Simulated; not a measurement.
# The vacancy V_Al in AlN (F-43m) at charge 0, part 2 of 2

One charge state (0) of a vacancy in AlN (F-43m), run in a cell of 54 host atoms with 1 Al taken out.

Plane-wave PAW DFT, r2SCAN; relaxation and single points of a defect supercell.

So far: Starting point; Geometry, r2SCAN.

## (3) Single point

Level of this step: plane-wave PAW DFT, r2SCAN; single point of a neutral defect supercell on the structure relaxed with r2SCAN; PAW set soft_1.

Defect states can disperse in a cell of this size, so the energy is taken again at a 2×2×2 shifted mesh, on the relaxed structure. This run also reports how far each state near the gap is spread, and the spin density at the nuclei.

The sampling is now a 2×2×2 shifted mesh.

File q0_M1.point/input.yaml:

```yaml
crystal:
  checkpoint: "../q0_M1.relax.run"
  host: checkpoint
basis:
  ecutwfc: 500
  xc_grid: 2
hamiltonian:
  xc: r2scan
  pseudopotentials: { kind: paw, paw: { folder: soft_1 } }
kpoints:
  mp_grid: { grid: [2, 2, 2], shift: [0.5, 0.5, 0.5] }
magnetization:
  spin_polarized: true
  initial_magnetization: 1
  spin_locking: { lock_magnetization: hard }
scf:
  occupations: { method: fermi_dirac, width: 0.01 }
  max_iter: 100
output:
  forces: true
  eigenvalues: true
  charged_corrections:
    epsilon: 4.64
    static_epsilon: 8.51
    defect_position: [0.333333, 0.666667, 0.666667]
  eigenstates: { localisation: true }
  populations: true
  efg: {}
  band_densities: [{ bands: [v1, v1] }, { bands: [c1, c1] }]
  write_density: true
  write_potential: true
  volumetric_format: npy
  elf: true
checkpoint:
  read: "../q0_M1.relax.run"
  write: "../q0_M1.point.run"
  compress: false
  write_wavefunctions: false
  write_every: 100000
```

Command:

```bash
dft run input.yaml --threads 4 --pin off --max-ram 7536MiB --backend cpu --events-out ev --progress --plain --runs-dir out
```

Numbers of over 12 decimals in the logs are rounded to 6 here.

The program printed:

```text
[...]
crystal.checkpoint: the structure is that of <dir>, a `relax` run, at its step 6: its result, under r2scan at a charge of 0 e; 53 atoms read, 0 with a starting moment; crystal.structure_sha256 for this input is
[...]
Crystal: 53 atoms, lattice volume = 563.102 Å³
Basis set: ecut = 500 eV, 14331 PW (Γ), exchange–correlation on 144×144×144 points (8 copies of the dense FFT grid, shifted against one another)
Bands: 160, of which v1, the nominal top of the filled ones, is band 107 counted from 1 (106 counted from 0)
Symmetry: 1 space group operations
[...]
k-points: 4 of 8 (time reversal used)
[...]
Stability of the state it starts from, as read at its close in the collinear treatment: not read, because the mixer in use, unlike msr1, does not test its closes by its own steps (another_mixer); its run was given moments
Starting moments: Σ|m| = 1 μB on 53 of 53 sites; this step starts from the density that it was given
[...]
SCF iter  14: F=-24517.893854 eV  HF=-24517.893854 eV  |F-HF|=3.03e-9  |Δ(HF+E_count)|=   8.57e-9  Δρ=1.15e-6 (↑1.15e-6 ↓1.15e-6)  dr2=1.86e-8  dr2_τ=2.37e-10  dr2_m=5.96e-10  M=1.000 μB ∫|m|=3.078 μB  ethr=4.45e-11  ⟨swp⟩=7.1  Hψ=6033  notcnv=0
SCF 1 converged in 14 iterations: F = -24517.893854 eV  dr2 = 1.86e-8
[...]
this state was not tested for a lower state beside it, because the mixer in use, unlike msr1, does not test its closes by its own steps (another_mixer; see scf.mixing.algorithm and scf.lower_state_search)
SCF converged after 14 iterations
Magnetization: 1.0000 μB (107.0000 up, 106.0000 down)
Absolute magnetization: 3.0846 μB (∫|ρ↑−ρ↓|, with the PAW one-centre terms)
[...]
Per-site moments (μB) at R_I (Å): [(-1.8121665179595302e-5, 0.779501), (-0.00110731, 0.780092), (-1.995626381837949e-5, 0.779760), [... 50 left out ...]
Free energy (F): -24517.893854 eV
[...]
Internal energy: -24517.893854 eV  (E = F + TS)
E sigma→0 (E₀):  -24517.893854 eV
Fermi energy:    7.455742 (↑ 7.206574, ↓ 7.455742) eV
[...]
--- Forces (eV/Å), atoms counted from 1 ---
  atom   1  Al     0.02911821     0.04748989     0.04353590
  atom   2  N     -0.03207589    -0.04871188    -0.04496447
  [... 15 atoms left out ...]
  atom  18  N     -0.04781371     0.00830495     0.00962646
  [... 2 atoms left out ...]
  atom  21  Al    -0.02984283    -0.03992088     0.16149320
  [... 3 atoms left out ...]
  atom  25  Al    -0.02903522     0.15455184    -0.04378103
  [... 3 atoms left out ...]
  atom  29  Al     0.00992103    -0.00849463     0.01586113
  atom  30  N     -0.02036334    -0.09432443     0.05704811
  [... 2 atoms left out ...]
  atom  33  Al     0.01084829     0.01908113    -0.01287040
  atom  34  N     -0.02364456     0.05423186    -0.09700746
  atom  35  N     -0.14951026    -0.11746608    -0.12052612
  [... 10 atoms left out ...]
  atom  46  Al     0.03096636     0.07416508     0.06540235
  [... 3 atoms left out ...]
  atom  50  Al     0.03328564     0.06730963     0.07355606
  [... 3 atoms left out ...]
  max |Σ_I F_I| component: 1.26e-2 eV/Å
--- PAW observables at the nuclei: V_zz in 10²¹ V/m², potentials from the cell's mean, atoms counted from 1 ---
  [... 34 lines on atoms farther from the defect left out ...]
  atom  18  N  V_zz =   +10.146087   η = 0.0015   by run symmetry: allowed
            electrostatic potential = -515.365101 V   contact ρ = 1413.912398 e/Å³   contact ρ_s (e/Å³): all electrons -0.804801, valence -1.667652
  [... 4 lines on atoms farther from the defect left out ...]
  atom  21  Al V_zz =    -0.964961   η = 0.6692   by run symmetry: allowed
[...]
atom  25  Al V_zz =    -0.982371   η = 0.6455   by run symmetry: allowed
[...]
atom  29  Al V_zz =    -0.910143   η = 0.6897   by run symmetry: allowed
[...]
atom  30  N  V_zz =    +6.756961   η = 0.0024   by run symmetry: allowed
[...]
atom  33  Al V_zz =    -0.893817   η = 0.7012   by run symmetry: allowed
[...]
atom  34  N  V_zz =    +6.868715   η = 0.0018   by run symmetry: allowed
[...]
atom  35  N  V_zz =    +7.310974   η = 0.0097   by run symmetry: allowed
[...]
atom  46  Al V_zz =    -1.104924   η = 0.6450   by run symmetry: allowed
[...]
atom  50  Al V_zz =    -1.085365   η = 0.6646   by run symmetry: allowed
[...]
--- Band table (eV; the first three rows and the last of 8) ---
[...]
[... further k-points left out ...]
--- Löwdin populations: 53 sites ---
  site symbol       q [e]    m [muB]
     0     Al      1.8820    -0.0001
     1      N      6.0464    -0.0015
  [... 15 atoms left out ...]
    17      N      5.7267    -0.8523
  [... 2 atoms left out ...]
    20     Al      1.8838    -0.0151
  [... 3 atoms left out ...]
    24     Al      1.8841    -0.0149
  [... 3 atoms left out ...]
    28     Al      1.8845    -0.0161
    29      N      5.8499     0.5857
  [... 2 atoms left out ...]
    32     Al      1.8843    -0.0162
    33      N      5.8461     0.5950
    34      N      5.8279     0.6382
  [... 10 atoms left out ...]
    45     Al      1.8831    -0.0184
  [... 3 atoms left out ...]
    49     Al      1.8830    -0.0186
  [... 3 atoms left out ...]
  spilling = 0.008026 (of n_electrons = 213.000000)
--- Band densities, each state counted as filled ---
  window                                       electrons  max residual (eV)  cut levels
  bands: [v1, v1]                    1.000000 + 1.000000             3.1e-4           0
  bands: [c1, c1]                    1.000000 + 1.000000             3.3e-4           0
```

Wall time 2.2 min (4 threads of Arm Neoverse V2, shared host); peak memory 2.9 GiB; 8.8 min of CPU time.

Reading the cycles: dr2 is the Hartree energy of the density residual (eV), the measure of convergence; HF is the Harris–Foulkes estimate of the energy, which meets the free energy F at convergence.

Under r2SCAN at a 2×2×2 shifted mesh the largest force component on this structure is 0.16 eV/Å, so it isn't at rest in these settings.

States next to the filling edge at the first k-point, on the run's own zero (eigenstates.tsv). The participation number counts the atoms that a state is spread over, of 53; bands count from 0.

| spin | band | energy (eV) | occupation | participation | largest share on | share |
| --- | --- | --- | --- | --- | --- | --- |
| down | 100 | 5.981 | 1.00 | 25.5 | N49 | 0.08 |
| down | 101 | 6.052 | 1.00 | 26.2 | N35 | 0.09 |
| down | 102 | 6.078 | 1.00 | 25.8 | N35 | 0.07 |
| down | 103 | 6.216 | 1.00 | 30.1 | N35 | 0.06 |
| down | 104 | 6.216 | 1.00 | 30.3 | N35 | 0.06 |
| down | 105 | 7.066 | 1.00 | 7.4 | N30 | 0.22 |
| down | 106 | 8.053 | 0.00 | 3.2 | N35 | 0.53 |
| down | 107 | 8.190 | 0.00 | 3.6 | N34 | 0.37 |
| down | 108 | 11.553 | 0.00 | 47.1 | Al36 | 0.03 |
| down | 109 | 11.640 | 0.00 | 47.2 | Al27 | 0.03 |
| down | 110 | 11.647 | 0.00 | 47.1 | Al9 | 0.04 |
| up | 101 | 5.987 | 1.00 | 25.7 | N41 | 0.06 |
| up | 102 | 5.997 | 1.00 | 28.2 | N20 | 0.07 |
| up | 103 | 6.140 | 1.00 | 28.6 | N37 | 0.06 |
| up | 104 | 6.170 | 1.00 | 24.7 | N35 | 0.12 |
| up | 105 | 6.234 | 1.00 | 9.9 | N35 | 0.27 |
| up | 106 | 6.479 | 1.00 | 7.3 | N30 | 0.24 |
| up | 107 | 8.158 | 0.00 | 2.2 | N18 | 0.67 |
| up | 108 | 11.529 | 0.00 | 47.2 | Al36 | 0.03 |
| up | 109 | 11.638 | 0.00 | 47.0 | Al9 | 0.04 |
| up | 110 | 11.648 | 0.00 | 47.2 | Al27 | 0.03 |
| up | 111 | 11.776 | 0.00 | 50.8 | N39 | 0.03 |

Under r2SCAN at the first k-point of a 2×2×2 shifted mesh, the highest filled state is spin down, spread over 7 of 53 atoms, and the lowest empty one, 0.99 eV above it, is spin down, spread over 3 of 53 atoms.

Valence electrons by atom (Löwdin), nearest atoms first, with the excess over far atoms of the same element, which can also hold differences between inequivalent host sites (the log counts sites from 0):

| atom | distance from the centre (Å) | electrons | excess |
| --- | --- | --- | --- |
| N30 | 2.09 | 5.850 | -0.191 |
| N34 | 2.09 | 5.846 | -0.195 |
| N35 | 2.13 | 5.828 | -0.213 |
| N18 | 2.16 | 5.727 | -0.314 |
| Al46 | 3.09 | 1.883 | -0.001 |
| Al25 | 3.09 | 1.884 | 0.000 |
| Al50 | 3.09 | 1.883 | -0.001 |
| Al21 | 3.09 | 1.884 | 0.000 |

The largest moments in the atoms' spheres: N18 -0.56, N35 0.43, N34 0.40, N30 0.39, N24 0.06, N32 0.06 μB.

Spin density in the ac plane at fractional y = 0.667, through the centre, with atoms of Al within 0.45 Å of it.

Ten even steps from '0' (-0.15 e/Å³) to '9' (0.12 e/Å³), each cell a mean:
```
55555555555555555555555555
55555555555555555555555555
55555555555555555555555555
55444555566555555555555554
55212455568865555555555555
55301345567985555555555555
55422345556786555555555555
55544445555566555555555555
55555555555555555555555555
55555555555555555555555555
55555555566655555555555555
55555555567765555555555555
55555555568986555555555555
55555555556776555555555555
55555555555555555555555555
55555555555555555555555555
55555555555555555555555555
55555555555555555555555555
55555555555555555555555555
55555555555555555555555555
55555555555555555555555555
55555555555555555555555555
55555555555555555555555555
55555555555555555555555555
```
Columns run along a (9.3 Å), rows up along c (9.3 Å). Atoms in or near the plane, at fractional coordinates: Al at (0.00, 0.01), Al at (0.00, 0.33), Al at (0.00, 0.66), Al at (0.33, 0.00), Al at (0.33, 0.33), Al at (0.67, 0.00), Al at (0.67, 0.33), Al at (0.67, 0.66).

Electrostatic potential energy in the ac plane at fractional y = 0.667, through the centre, with atoms of Al within 0.45 Å of it. With pseudopotentials it is smooth inside the atoms' cores, unlike the true potential.

Ten even steps from '_' (-7 eV) to '@' (16 eV), each cell a mean:
```
##++__--****--__++%%::__++****::..####....****++..::
______--**##**--__..__..++**##++::__..__..++****++..
==----++**####**++--::==**######**==::::==**####****
**++++**####%%%%####**++**####********==++**##******
++==--**##%%%%%%%%%%**----****++++**++::..++**++==++
::====++##%%%%%%%%%%%%++==++==..__..----__::++::____
::..==**##%%%%%%@@@@%%%%##**--__--==..--====++....==
@@::..++##%%%%%%@@@@@@%%%%##==__**@@**..==****::..%%
%%++__--**%%%%%%@@@@@@%%%%%%**::..####....****==..==
....__--**##%%%%%%@@@@@@%%%%##++::....__..++****==..
--::::==**####%%%%%%%%%%%%%%####**==::::--********++
**++==++******####%%%%%%%%####******++==++**********
**==..::++**====++****++**##**====++++::..++**++====
::==::__--==..__..--++----++==____..----__::++::____
--..--======__::==::::====++--__====..::====++....==
@@--..++**++..==@@%%..--++**==__**@@**..==****::..%%
%%++__--****--..++%%--..++****::..####....****++..--
....__--******--__..____==**##++::....__..++****==..
--::::++********++--::--++**####**==::::==********++
**++==++************++++**##**********==++**********
++==..::++**====++**--..--**++====++++::..++**++--==
..==::__--==..____::==....==--____..==--__::++::____
--..--==++==__--++..::====++--__==--..--====++....**
@@--..++**++..==@@%%..--****==__**@@**__==****::..%%
```
Columns run along a (9.3 Å; values clipped at the 3rd and 97th percentile), rows up along c (9.3 Å). Atoms in or near the plane, at fractional coordinates: Al at (0.00, 0.01), Al at (0.00, 0.33), Al at (0.00, 0.66), Al at (0.33, 0.00), Al at (0.33, 0.33), Al at (0.67, 0.00), Al at (0.67, 0.33), Al at (0.67, 0.66).

ELF of down spins in the ac plane at fractional y = 0.667, through the centre, with atoms of Al within 0.45 Å of it. It is the smooth field of the valence electrons, not physical close to the nuclei.

Ten even steps from '_' (0.01) to '@' (0.89), each cell a mean:
```
____..--++++--________..--====::________::====--..__
----::............--==--::........::::::::....__..::
%%%%##==..____..==%%@@%%**--____--**%%%%##--..__::++
%%%%@@%%++..____--##@@@@@@##--..--##%%@@@@##==..::**
%%%%%%@@##--____..==##@@@@@@##::::**%%%%%%%%##--..++
##%%@@@@%%++..____..--**%%@@@@++..==%%@@%%@@@@**..::
::**%%%%%%++..______..--**@@@@++____++%%@@@@@@##::__
__..++****==..______....--**##==____..==####%%##::__
______::::..________......::::..________::======..__
::::::::..________......______....::::::::..........
##%%%%**--..____..::::::....__..--**%%%%##==..__..==
%%@@@@%%##--....--++======--....==##%%@@@@##==....==
##%%%%%%%%##--..==##%%######==..--##%%%%%%%%##==..==
**%%%%%%@@%%++..::##@@@@@@@@%%--..==%%@@%%@@@@##::..
..**%%%%@@@@**____--%%@@@@@@@@++____==%%@@%%@@%%::__
....++##%%%%++______--##%%%%%%++__..__==##%%%%##::__
____..--====--________::++++++--________::======..__
::::::..........::::::::::........::::::::..........
##%%%%**--____::++%%%%##==::____--**%%%%##==..__..==
%%@@@@%%##--..::**%%@@@@%%++::..--**%%@@%%##==....==
%%%%%%%%%%##--::++%%@@%%%%%%++..::**%%%%%%%%##==..==
**@@@@%%@@@@++..--##@@%%@@@@%%--..==%%@@%%@@@@##::..
..**@@@@@@@@**____--%%@@%%@@@@==____++%%@@@@@@%%::__
....**%%%%%%++______::**######==__..__==##%%##**..__
```
Columns run along a (9.3 Å), rows up along c (9.3 Å). Atoms in or near the plane, at fractional coordinates: Al at (0.00, 0.01), Al at (0.00, 0.33), Al at (0.00, 0.66), Al at (0.33, 0.00), Al at (0.33, 0.33), Al at (0.67, 0.00), Al at (0.67, 0.33), Al at (0.67, 0.66).

From the caveats of place-levels on the r2SCAN run of this state at a 2×2×2 shifted mesh, each cut to its opening words:

- charge 0 (1 μB): flagged: stability check not made

## (4) Results

```yaml
charge: 0
total_moment: 1.00 μB, locked in the input
energy_over_the_lowest_state_of_this_charge_uncorrected: 0.13 eV
energy_gained_in_the_first_finished_relaxation_of_this_state_as_set_up: 2.42 eV, from the randomly displaced start
largest_displacement_from_the_ideal_sites: 0.27 Å
atoms_nearest_to_the_centre: N 2.09, N 2.09, N 2.13, N 2.16, Al 3.09, Al 3.09, Al 3.09, Al 3.09, Al 3.09, Al 3.09, Al 3.10, Al 3.10, Al 3.10, Al 3.12 Å
highest_filled_state_at_the_first_k_point: spin down, spread over 7 of 53 atoms
lowest_empty_state_at_the_first_k_point: 0.99 eV above it, spin down, spread over 3 of 53 atoms
largest_moment_in_an_atom_s_sphere: -0.56 μB on N18
```

**Reading.** With three holes on this vacancy, spin 3/2 (3 μB) is the likely ground state, so this state at a lower moment may be an excited one. place-levels (r2SCAN) holds charge 0 at 3 μB (lowest) and 1 μB (0.13 eV over the lowest), and puts (+1/0) at 0.49 eV and (0/−1) at 1.68 eV above the valence top, with a gap of 3.92 eV. At charge 0 the cell relaxes by 2.42 eV from its start (a figure that depends in part on that start) in its first finished relaxation; after the last one (r2SCAN) atoms stand up to 0.27 Å from the ideal sites; at the first k-point the highest filled state is spread over 7 of 53 atoms and the lowest empty one lies 0.99 eV above it. Another run of this charge, with another spin or start, lies 0.13 eV lower under r2SCAN at a 2×2×2 shifted mesh, a margin that sampling or further relaxation can turn. The energy fell by 2.424 eV from the randomly displaced start; against the sites as typed, N18 ends farthest off, by 0.27 Å. Limits: r2SCAN makes the gap too small and tends to spread out bound carriers; force components of up to 0.16 eV/Å remain in a run at the final settings.

[Logs are printed without paths, hosts, clocks, repeated set-up lines and the standing remarks that a program may print on its own settings, such as how far it seeks lower states.]

[Hosts, paths, dates, database ids (printed as entryN), source tags and the programs' standing remarks are cut or masked in the printed files.]

[A defect's name tells the site on which it was built; relaxed atoms can leave that site.]

[For some hosts the program warned that the k-mesh of the response run may be too coarse for force constants and the static dielectric constant; such warnings are not shown here.]
